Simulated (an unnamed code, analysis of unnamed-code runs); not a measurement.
# The vacancy V_Al in AlP (F-43m) at charge −1, part 2 of 2

One charge state (−1) of a vacancy in AlP (F-43m), run in a cell of 64 host atoms with 1 Al taken out.

unnamed code; plane-wave PAW DFT, PBE; relaxation and single points of a defect supercell at fixed charge in a uniform background.

So far: The starting structure; Geometry, PBE.

## (3) Single point on the relaxed structure

Level of this step: plane-wave PAW DFT, PBE; single point of a charged defect supercell on the structure relaxed with PBE (unnamed code).

Defect states can disperse in a cell of this size, so the energy is taken again at a 2×2×2 shifted mesh, on the relaxed structure. This run also reports how far each state near the gap is spread, and the spin density at the nuclei.

The sampling is now a 2×2×2 shifted mesh.

File qm1_M2.point/input.yaml:

```yaml
crystal:
  checkpoint: "../qm1_M2.relax_smeared.run"
  host: checkpoint
total_charge: -1
basis:
  ecutwfc: 420
  xc_grid: 2
hamiltonian:
  xc: pbe
kpoints:
  mp_grid: { grid: [2, 2, 2], shift: [0.5, 0.5, 0.5] }
magnetization:
  spin_polarized: true
  initial_magnetization: 2
  spin_locking: { lock_magnetization: hard }
scf:
  occupations: { method: fermi_dirac, width: 0.01 }
  max_iter: 100
output:
  forces: true
  eigenvalues: true
  charged_corrections:
    epsilon: 8.12
    static_epsilon: 10.38
    defect_position: [0.5, 0.5, 0.5]
  eigenstates: { localisation: true }
  populations: true
  efg: {}
  band_densities: [{ bands: [v1, v1] }, { bands: [c1, c1] }]
  write_density: true
  write_potential: true
  volumetric_format: npy
checkpoint:
  read: "../qm1_M2.relax_smeared.run"
  write: "../qm1_M2.point.run"
  compress: false
  write_wavefunctions: false
  write_every: 100000
```

Run with:

```console
$ dft run input.yaml --threads 4 --pin off --max-ram 7536MiB --backend cpu --events-out ev --progress --plain --runs-dir out
```

Numbers of over 12 decimals in the logs are rounded to 6 here.

Output:

```text
[...]
crystal.checkpoint: the structure is that of <dir>, a `relax` run, at its step 13: its result, under pbe at a charge of -1 e; 63 atoms read, 0 with a starting moment; crystal.structure_sha256 for this input is
[...]
Crystal: 63 atoms, lattice volume = 1336.253 Å³
Basis set: ecut = 420 eV, 26001 PW (Γ), exchange–correlation on 150×150×150 points (8 copies of the dense FFT grid, shifted against one another)
Bands: 191, of which v1, the nominal top of the filled ones, is band 127 counted from 1 (126 counted from 0)
Symmetry: 1 space group operations
[...]
k-points: 4 of 8 (time reversal used)
[...]
Stability of the state it starts from, as read at its close in the collinear treatment: not read negative (Ritz values of 1 − χ₀K, real part plus size of imaginary part, from 0.77 to 0.84, by its mixing steps under no symmetry); [...]
Starting moments: Σ|m| = 2 μB on 63 of 63 sites; this step starts from the density that it was given
[...]
iter 1 solved again at ethr=1.38e-4 eV; its pass at ethr=3.10e-3 eV (dr2=3.52e-1 eV) is discarded
[...]
SCF iter   9: F=-40874.597484 eV  HF=-40874.597484 eV  |F-HF|=1.29e-9  |Δ(HF+E_count)|=   4.24e-8  Δρ=2.89e-7 (↑1.99e-7 ↓2.89e-7)  dr2=6.55e-9  dr2_m=2.19e-10  M=2.000 μB ∫|m|=2.131 μB  ethr=2.34e-11  ⟨swp⟩=9.0  Hψ=8023  notcnv=0
SCF 1 converged in 9 iterations: F = -40874.597484 eV  dr2 = 6.55e-9
[...]
SCF converged after 9 iterations
[...]
Magnetization: 2.0000 μB (128.0000 up, 126.0000 down)
Absolute magnetization: 2.1337 μB (∫|ρ↑−ρ↓|, with the PAW one-centre terms)
[...]
Per-site moments (μB) at R_I (Å): [(0.000117678, 0.983279), (-0.00039815, 0.981638), (-0.000467022, 0.980177), [... 60 left out ...]
Free energy (F): -40874.597484 eV
[...]
Internal energy: -40874.597090 eV  (E = F + TS)
E sigma→0 (E₀):  -40874.597287 eV
Entropy (-TS):   -0.000393 eV (-0.006 meV/atom)
Fermi energy:    5.067342 (↑ 5.793377, ↓ 5.067342) eV
[...]
--- Forces (eV/Å), atoms counted from 1 ---
  atom   1  Al     0.00564378     0.00724823    -0.00043169
  atom   2  Al     0.03973566    -0.01008634     0.00952194
  [... 5 atoms left out ...]
  atom   8  P      0.08157107     0.08780786    -0.09509219
  [... 18 atoms left out ...]
  atom  27  Al    -0.03696639     0.02054480    -0.04817518
  [... 3 atoms left out ...]
  atom  31  P      0.11948466     0.02761936     0.15697264
  [... 10 atoms left out ...]
  atom  42  Al    -0.24565456     0.07852901     0.05770103
  [... 1 atom left out ...]
  atom  44  Al     0.07683164    -0.25898502     0.05574984
  [... 1 atom left out ...]
  atom  46  P     -0.00794249     0.01076816    -0.15539372
  [... 4 atoms left out ...]
  atom  51  Al     0.00628748    -0.02672517    -0.07408206
  [... 1 atom left out ...]
  atom  53  P      0.00965011     0.12073045     0.14762798
  [... 3 atoms left out ...]
  atom  57  Al    -0.03245309     0.01873960    -0.00840223
  atom  58  Al     0.09288554     0.09204893    -0.13025989
  [... 5 atoms left out ...]
  max |Σ_I F_I| component: 3.27e-6 eV/Å
--- PAW observables at the nuclei: V_zz in 10²¹ V/m², potentials from the cell's mean, atoms counted from 1 ---
  [... 14 lines on atoms farther from the defect left out ...]
  atom   8  P  V_zz =    +3.723988   η = 0.0372   by run symmetry: allowed
            electrostatic potential = -1492.923882 V   contact ρ = 16020.873559 e/Å³   contact ρ_s (e/Å³): all electrons +0.755127, valence +0.613840
  [... 36 lines on atoms farther from the defect left out ...]
  atom  27  Al V_zz =    -0.873295   η = 0.4681   by run symmetry: allowed
[...]
atom  31  P  V_zz =    +3.181095   η = 0.0757   by run symmetry: allowed
[...]
atom  42  Al V_zz =    -1.257196   η = 0.1840   by run symmetry: allowed
[...]
atom  44  Al V_zz =    -1.259501   η = 0.2107   by run symmetry: allowed
[...]
atom  46  P  V_zz =    +1.828026   η = 0.1297   by run symmetry: allowed
[...]
atom  51  Al V_zz =    -0.826637   η = 0.5468   by run symmetry: allowed
[...]
atom  53  P  V_zz =    +3.331813   η = 0.0682   by run symmetry: allowed
[...]
atom  57  Al V_zz =    -0.835781   η = 0.3348   by run symmetry: allowed
[...]
atom  58  Al V_zz =    -1.252451   η = 0.0498   by run symmetry: allowed
[...]
--- Charged-cell corrections in eV (Makov–Payne, q = -1.000 e, ε = 8.120 of the electrons, 10.380 with the ions) ---
[...]
E_corr1          = +0.228406  (monopole, q²α_M/2εL)
  F Makov-Payne    = n/a  (the rows are of the electrons' constant alone; dft place-levels tells what screens the charge)
[...]
--- Band table (eV; the first three rows and the last of 8) ---
[...]
[... further k-points left out ...]
--- Löwdin populations: 63 sites ---
  site symbol       q [e]    m [muB]
     0     Al      2.6167    -0.0004
     1     Al      2.6155    -0.0021
  [... 5 atoms left out ...]
     7      P      5.2863     0.4537
  [... 18 atoms left out ...]
    26     Al      2.6264    -0.0022
  [... 3 atoms left out ...]
    30      P      5.2971     0.3938
  [... 10 atoms left out ...]
    41     Al      2.6290    -0.0007
  [... 1 atom left out ...]
    43     Al      2.6289    -0.0006
  [... 1 atom left out ...]
    45      P      5.3220     0.2733
  [... 4 atoms left out ...]
    50     Al      2.6262    -0.0026
  [... 1 atom left out ...]
    52      P      5.2942     0.4086
  [... 3 atoms left out ...]
    56     Al      2.6278    -0.0033
    57     Al      2.6290    -0.0000
  [... 5 atoms left out ...]
  spilling = 0.007697 (of n_electrons = 254.000000)
--- Band densities, each state counted as filled ---
  window                                       electrons  max residual (eV)  cut levels
  bands: [v1, v1]                    1.000000 + 1.000000             8.9e-5           0
  bands: [c1, c1]                    1.000000 + 1.000000             1.3e-4           0
```

Wall time 2.6 min (4 threads of Arm Neoverse V2, shared host); peak memory 5 GiB.

Under PBE at a 2×2×2 shifted mesh the largest force component on this structure is 0.26 eV/Å, so it isn't at rest in these settings.

States next to the filling edge at the first k-point, on the run's own zero (eigenstates.tsv). The participation number counts the atoms that a state is spread over, of 63; bands count from 0.

```tsv
spin	band	energy (eV)	occupation	participation	largest share on	share
down	120	4.116	1.00	36.5	P8	0.06
down	121	4.124	1.00	35.5	P22	0.06
down	122	4.201	1.00	44.6	P16	0.04
down	123	4.429	1.00	42.2	P8	0.04
down	124	4.432	1.00	42.6	P61	0.05
down	125	5.025	0.98	3.3	P8	0.54
down	126	5.110	0.01	7.5	P46	0.30
down	127	5.248	0.00	5.7	P53	0.32
down	128	6.766	0.00	59.1	Al4	0.02
down	129	6.769	0.00	58.6	Al1	0.03
down	130	6.786	0.00	58.9	Al3	0.02
up	122	4.180	1.00	44.6	P16	0.04
up	123	4.385	1.00	40.2	P62	0.05
up	124	4.389	1.00	40.9	P61	0.05
up	125	4.517	1.00	3.6	P8	0.51
up	126	4.780	1.00	8.7	P46	0.29
up	127	4.824	1.00	7.7	P53	0.26
up	128	6.755	0.00	58.9	Al1	0.02
up	129	6.757	0.00	59.1	Al2	0.02
up	130	6.775	0.00	59.1	Al3	0.02
up	131	7.430	0.00	57.6	Al44	0.03
up	132	7.434	0.00	58.6	Al27	0.03
```

Under PBE at the first k-point of a 2×2×2 shifted mesh, the highest filled state is spin down, spread over 3 of 63 atoms, and the lowest empty one, 0.08 eV above it, is spin down, spread over 7 of 63 atoms.

Valence electrons by atom (Löwdin), nearest atoms first, with the excess over far atoms of the same element, which can also hold differences between inequivalent host sites (the log counts sites from 0):

```tsv
atom	distance from the centre (Å)	electrons	excess
P46	2.27	5.322	-0.018
P31	2.38	5.297	-0.043
P53	2.40	5.294	-0.046
P8	2.46	5.286	-0.054
Al58	3.80	2.629	0.011
Al27	3.83	2.626	0.008
Al42	3.84	2.629	0.011
Al51	3.85	2.626	0.008
```

The largest moments in the atoms' spheres: P8 0.21, P53 0.19, P31 0.18, P46 0.13, P7 0.02, P5 0.02 μB.

Contact couplings A = (2/3) μ0 ge μB gN μN ρs / (2S h), for each element's most abundant magnetic isotope:

```tsv
atom	isotope	distance from the centre (Å)	contact spin density (e/Å³)	A (MHz)
P46	31P	2.27	0.872	117.1
P31	31P	2.38	0.861	115.6
P53	31P	2.40	0.840	112.7
P8	31P	2.46	0.755	101.3
P5	31P	6.00	0.0471	6.3
P7	31P	6.00	0.0470	6.3
P6	31P	6.00	0.0444	6.0
P55	31P	5.99	0.0433	5.8
P29	31P	5.98	0.0407	5.5
P56	31P	6.00	0.0386	5.2
```

Spin density in the ac plane at fractional y = 0.500, through the centre, with atoms of Al within 0.45 Å of it.

Ten even steps from '0' (-0.18 × 1e-2 e/Å³) to '9' (1.56 × 1e-2 e/Å³), each cell a mean:
```
1111111111111111111111111111111
1111111111111111111111111111111
1111111111111111111111111111111
1111222111111111111111111211111
1111222111111111111111111221111
1111111111000001000011111111111
1111111100000111111000011111111
1111111000012321122100001111111
1111111000257643345521001111111
1111111001479853368741000111111
1111111011356532245532100111111
1111111111233310123321111111111
1111111111244321124432111111111
1111111011478642357852100111111
1111111001489853479952000111111
1111111000146543346520001111111
1111111000012221122100001111111
1111111000000111110000001111111
1111121101000001100001111111111
1111222111111111111111012221111
1111122111111111111111111221111
1110111111111111111111111111111
1111111111111111111111111111111
1111111111111111111111111111111
```
Columns run along a (11.0 Å), rows up along c (11.0 Å). Atoms in or near the plane, at fractional coordinates: Al at (0.00, 0.00), Al at (0.25, 0.25), Al at (0.00, 0.50), Al at (0.25, 0.75), Al at (0.50, 0.00), Al at (0.75, 0.25), Al at (0.74, 0.74).

Electrostatic potential energy in the ac plane at fractional y = 0.500, through the centre, with atoms of Al within 0.45 Å of it. With pseudopotentials it is smooth inside the atoms' cores, unlike the true potential.

Ten even steps from '0' (-12 eV) to '9' (10 eV), each cell a mean:
```
3016899999986203204789999987402
0257899999987520136889999988641
6778888888888876778888888888877
8888876556788889888887656788888
9998851000478999999862000478999
9998730341168999999840241068999
9998730230268999999850231068999
9998863102588999999873101478899
8888887667889999999887666788888
4578888999999999999989988888765
0037899999999999999999999988510
5116899999999999999999999987303
3016899999999999999999999987402
1257899999999999999999999988641
6788888888899999999988888888877
9988876446789999999886445688889
9998751000478999999862000268999
9998720440178999999850352058999
9998730220278999999850120168999
9998863113688999998875212578899
8888887777888888888888777888888
4578889999888754567888999888765
0037899999987400015889999988620
5116899999986114303789999987303
```
Columns run along a (11.0 Å; values clipped at the 3rd and 97th percentile), rows up along c (11.0 Å). Atoms in or near the plane, at fractional coordinates: Al at (0.00, 0.00), Al at (0.25, 0.25), Al at (0.00, 0.50), Al at (0.25, 0.75), Al at (0.50, 0.00), Al at (0.75, 0.25), Al at (0.74, 0.74).

Valence density in the ac plane at fractional y = 0.500, through the centre, with atoms of Al within 0.45 Å of it. It is the smooth field of the valence electrons, not physical close to the nuclei.

Values in e/Å³, 13 rows by 16 columns, each cell a mean:
```
0.13 0.19 0.11 0.05 0.04 0.08 0.17 0.16 0.13 0.19 0.11 0.05 0.04 0.08 0.17 0.15
0.13 0.17 0.17 0.13 0.12 0.16 0.17 0.14 0.13 0.17 0.18 0.13 0.11 0.15 0.17 0.14
0.04 0.08 0.17 0.16 0.14 0.19 0.11 0.05 0.04 0.09 0.19 0.17 0.14 0.18 0.10 0.05
0.03 0.07 0.16 0.13 0.10 0.18 0.09 0.03 0.03 0.07 0.17 0.12 0.11 0.18 0.09 0.04
0.09 0.14 0.18 0.17 0.16 0.18 0.13 0.06 0.05 0.12 0.19 0.17 0.16 0.19 0.16 0.11
0.16 0.19 0.12 0.06 0.05 0.08 0.08 0.05 0.05 0.09 0.10 0.06 0.06 0.11 0.19 0.18
0.09 0.17 0.09 0.03 0.02 0.04 0.04 0.03 0.03 0.05 0.05 0.03 0.03 0.07 0.16 0.11
0.17 0.19 0.14 0.08 0.07 0.09 0.08 0.04 0.04 0.08 0.10 0.08 0.07 0.12 0.18 0.18
0.07 0.12 0.18 0.18 0.16 0.18 0.11 0.05 0.04 0.10 0.18 0.18 0.16 0.19 0.13 0.08
0.03 0.06 0.16 0.12 0.09 0.17 0.09 0.03 0.03 0.06 0.16 0.11 0.09 0.17 0.08 0.03
0.05 0.10 0.18 0.18 0.16 0.20 0.12 0.06 0.05 0.10 0.18 0.18 0.16 0.19 0.12 0.06
0.15 0.18 0.16 0.11 0.10 0.14 0.18 0.16 0.15 0.18 0.15 0.10 0.10 0.14 0.18 0.16
0.11 0.18 0.09 0.04 0.03 0.07 0.16 0.13 0.11 0.18 0.09 0.04 0.03 0.07 0.17 0.13
```
Columns run along a (11.0 Å), rows up along c (11.0 Å). Atoms in or near the plane, at fractional coordinates: Al at (0.00, 0.00), Al at (0.25, 0.25), Al at (0.00, 0.50), Al at (0.25, 0.75), Al at (0.50, 0.00), Al at (0.75, 0.25), Al at (0.74, 0.74).

From the caveats of place-levels on the PBE run of this state at a 2×2×2 shifted mesh, each cut to its opening words:

- charge −1 (2 μB): it parts from the run at its places by a charge that spreads by about 2.3 Å along one vector (1.9 Å or more is wide), by its potential at epsilon 8.12, taken [...]
- charge −1 (2 μB): the host's ions (past the first shell or, of a walk that freed a part, those that it held) aren't shown at rest: they stand up to 0.113 Å off their sites, 1.99 [...]

## (4) Results

```yaml
charge: −1
total_moment: 2.00 μB, locked in the input
energy_gained_in_the_first_finished_relaxation_of_this_state_as_set_up: 1.05 eV, from the randomly displaced start
largest_displacement_from_the_ideal_sites: 0.12 Å
atoms_nearest_to_the_centre: P 2.27, P 2.38, P 2.40, P 2.46, Al 3.80, Al 3.83, Al 3.84, Al 3.85, Al 3.85, Al 3.85, Al 3.86, Al 3.87, Al 3.88, Al 3.89 Å
correction_by_place_levels_image_charge_and_alignment_pbe: 0.35 eV
highest_filled_state_at_the_first_k_point: spin down, spread over 3 of 63 atoms
lowest_empty_state_at_the_first_k_point: 0.08 eV above it, spin down, spread over 7 of 63 atoms
```

In words: At charge −1 the cell relaxes by 1.05 eV from its start (a figure that depends in part on that start) in its first finished relaxation; after the last one (PBE) atoms stand up to 0.12 Å from the ideal sites; at the first k-point the highest filled state is spread over 3 of 63 atoms and the lowest empty one lies 0.08 eV above it. place-levels (PBE) holds charge −1 at 2 μB, and puts (0/−1) at 0.49 eV and (−1/−2) at 0.98 eV above the valence top, with a gap of 1.63 eV. The energy fell by 1.055 eV from the randomly displaced start; against the sites as typed, P46 ends farthest off, by 0.12 Å, once the mean shift is taken out. Against a neutral run at the same places, place-levels reads the difference in charge as wide (2.26 Å where it is widest against the cell, wide from 1.91 Å); the carrier so read can be that of either run. Limits: PBE makes the gap too small and tends to spread out bound carriers; force components of up to 0.26 eV/Å remain in a run at the final settings.

[Logs are printed without paths, hosts, clocks, repeated set-up lines and the standing remarks that a program may print on its own settings, such as how far it seeks lower states.]

[Hosts, paths, dates, database ids (printed as entryN), source tags and the programs' standing remarks are cut or masked in the printed files.]

[A defect's name tells the site on which it was built; relaxed atoms can leave that site.]

[For some hosts the program warned that the k-mesh of the response run may be too coarse for force constants and the static dielectric constant; such warnings are not shown here.]
